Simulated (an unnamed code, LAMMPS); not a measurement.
# Gap against volume in glassy CaAl2SiO6 (110 atoms)

Density of this cell: 2.81 g/cm³. The cell holds 110 atoms: 22 Al, 11 Ca, 66 O and 11 Si. Cell: a = 11.010 Å, b = 11.304 Å, c = 11.398 Å, α = 89.7°, β = 89.5°, γ = 88.9°. The starting structure: 110 atoms (22 Al, 11 Ca, 66 O, 11 Si) placed at random at 2.9 g/cm³, melted at 4500 K for 20 ps at fixed volume with the Morse and Coulomb pair potential with partial charges (Pedone, Malavasi, Menziani, Cormack and Segre, J. Phys. Chem. B 110, 11780 (2006)). Quenched from 4500 K to 300 K at 10 K/ps and fixed volume, held 20 ps at zero pressure.

Calculated with the unnamed code: Kohn-Sham DFT, PBE, PAW (set soft_2), plane waves; cutoff 420 eV, Γ point, fermi-dirac smearing of 0.05 eV. The relaxed cell was scaled evenly and the atoms were relaxed at each volume. The gap is that between the highest filled and the lowest empty Kohn-Sham level on the run's k-points.

```
volume (Å³/atom)  gap (eV)
          11.603               3.825
          12.119                   ?
          12.506               3.592
          12.892               3.507
          13.279               3.340
          13.666               3.211
```

**Question.** Fit a straight line in ln V to the rows given and interpolate to the withheld row.

Worked fit:

A volume deformation potential makes the spacing linear in u = ln(V/V0), with V0 = 12.892 Å³ the relaxed volume; v is the spacing.

```
u = ln(V/V0)  v (eV)
   -0.105359  3.8255
  -0.0304584  3.5922
           0  3.5071
   0.0295584  3.3397
   0.0582690  3.2106
```

With n = 5: mean u = -0.00959805, mean v = 3.49502, Σ(u − ū)² = 0.015837, Σ(u − ū)(v − v̄) = -0.058943. Slope b = -0.058943 / 0.015837 = -3.7219; intercept a = v̄ − b ū = 3.4593.

At the withheld volume u = -0.06188, and v = a + b u.

Prediction at 12.119: 3.690 eV. The run gave 3.709 eV, so the fit is low by 0.019 eV (0.52 % of the value).

The slope, -3.72 eV, says that the spacing narrows on expansion. Among the rows given, the largest miss of the fit is at 12.892, by 0.048 eV (7.8 % of the range of the table).

Limits: The table spans 16 % in volume, wide for a linear law. Semilocal functionals tend to put gaps under measured ones. Only the Γ point is sampled. Atoms move by up to 1.1 Å in these relaxations, so the structure changes along the series. Defect or tail levels can set the spacing of a disordered cell.

Wall times in the study that this comes from, which may hold more runs than are used here (unnamed code, PBE, CaAl2SiO6, 110 atoms, k-mesh 1×1×1, cutoff 420 eV), all on 4 threads of Intel Xeon Platinum 8375C at 2.90GHz (Ice Lake), shared host:

| run | runs | wall time |
| --- | --- | --- |
| SCF and DOS | 1 | 25 s |
| relaxation of atoms | 5 | 2.4 to 6.4 min each |

[Logs are printed without paths, hosts, clocks, repeated set-up lines and the standing remarks that a program may print on its own settings, such as how far it seeks lower states.]

[Hosts, paths, dates, database ids (printed as entryN), source tags and the programs' standing remarks are cut or masked in the printed files.]
